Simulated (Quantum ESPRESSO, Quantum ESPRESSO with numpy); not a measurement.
## SnO2 (Cassiterite): Seebeck coefficient, 300 K against p-type doping, fitted and tested on a withheld row

System: SnO2 (Cassiterite), 2 Sn and 4 O in the cell, space group P4_2/mnm. Cell as run: a = 4.738, b = 4.738, c = 3.187 Å, angles 90.0, 90.0, 90.0°, 6 atoms. From the study “Carriers in SnO2 (Cassiterite)”.

Method: DFT LDA, scalar-relativistic, plane waves, PseudoDojo norm-conserving pseudopotentials (Quantum ESPRESSO 7.5). Settings shared by all rows: cutoff 84 Ry. Semilocal functionals usually give gaps that are too small, and light masses that are too light along with them. Spin–orbit coupling is left out, which can shift and split bands of the heavier elements.

Mean of the diagonal.

The table, with one value held back:

```csv
p-type doping (cm⁻³),"Seebeck coefficient, 300 K (μV/K)"
1.000e17,740.7
1.000e18,?
3.000e18,448.2
1.000e19,345.9
3.000e19,255.2
1.000e20,164.0
3.000e20,97.5
1.000e21,52.1
```

What Seebeck coefficient, 300 K should the row at p-type doping = 1.000e18 cm⁻³ hold? Fit a suitable law to the other rows.

**Law.** For a non-degenerate semiconductor the Seebeck coefficient moves by (k/e) ln 10 = 198 μV/K for each decade of carriers, a straight line in log10 n. Only rows with |S| over 200 μV/K (a picked bound, near the onset of degeneracy) and past any maximum of |S| are used. In symbols, S = c0 + c1 log10 n, with Seebeck coefficient, 300 K in μV/K.

**Fit.** Least squares on 4 rows: the means are 18.4885 for log10 n and 447.5 for the value; the sums about the means are Sxx = 3.45453 and Sxy = -678.493. So c1 = Sxy/Sxx = -196.407 and c0 = 447.5 − c1 × 18.4885 = 4078.77.

```csv
p-type doping (cm⁻³),log10 n,computed,fit,computed − fit
1.000e17,17,740.7,739.85,0.85
3.000e18,18.477,448.2,449.76,-1.56
1.000e19,19,345.9,347.04,-1.14
3.000e19,19.477,255.2,253.35,1.85
```

The slope is -196 μV/K a decade, 99 % of the non-degenerate 198.

**Prediction.** At p-type doping = 1.000e18 cm⁻³, log10 n = 18, so the law predicts 543.44 μV/K. The computed value is 542.4 μV/K, 1.04 below the prediction (0.2 % of it). The row lies between fitted rows, so this is an interpolation. The miss is smaller than the rms residual of the fit, 1.40.

Wall times in the study that this comes from, which may hold more runs than are used here (Quantum ESPRESSO's pw.x, LDA, SnO2, 6 atoms, cutoff 84 Ry), all on 4 MPI ranks of Intel Xeon at 2.70GHz, shared host:

| run | k-mesh | dense mesh | wall time |
| --- | --- | --- | --- |
| SCF | 4×4×6 | – | 22 s |
| SCF | 6×6×8 | – | 57 s |
| states at fixed density | 10×10×16 | 10×10×16 | 1.8 min |
| bands at fixed density | – | – | 61 s |

Each time is that of one step. Some steps read the files of earlier runs, which need not all be listed here.

[Launcher and loader lines and one remark on files are left out of these logs.]

[Logs are printed without paths, hosts, clocks, repeated set-up lines and the standing remarks that a program may print on its own settings, such as how far it seeks lower states.]

[Hosts, paths, dates, database ids (printed as entryN), source tags and the programs' standing remarks are cut or masked in the printed files.]
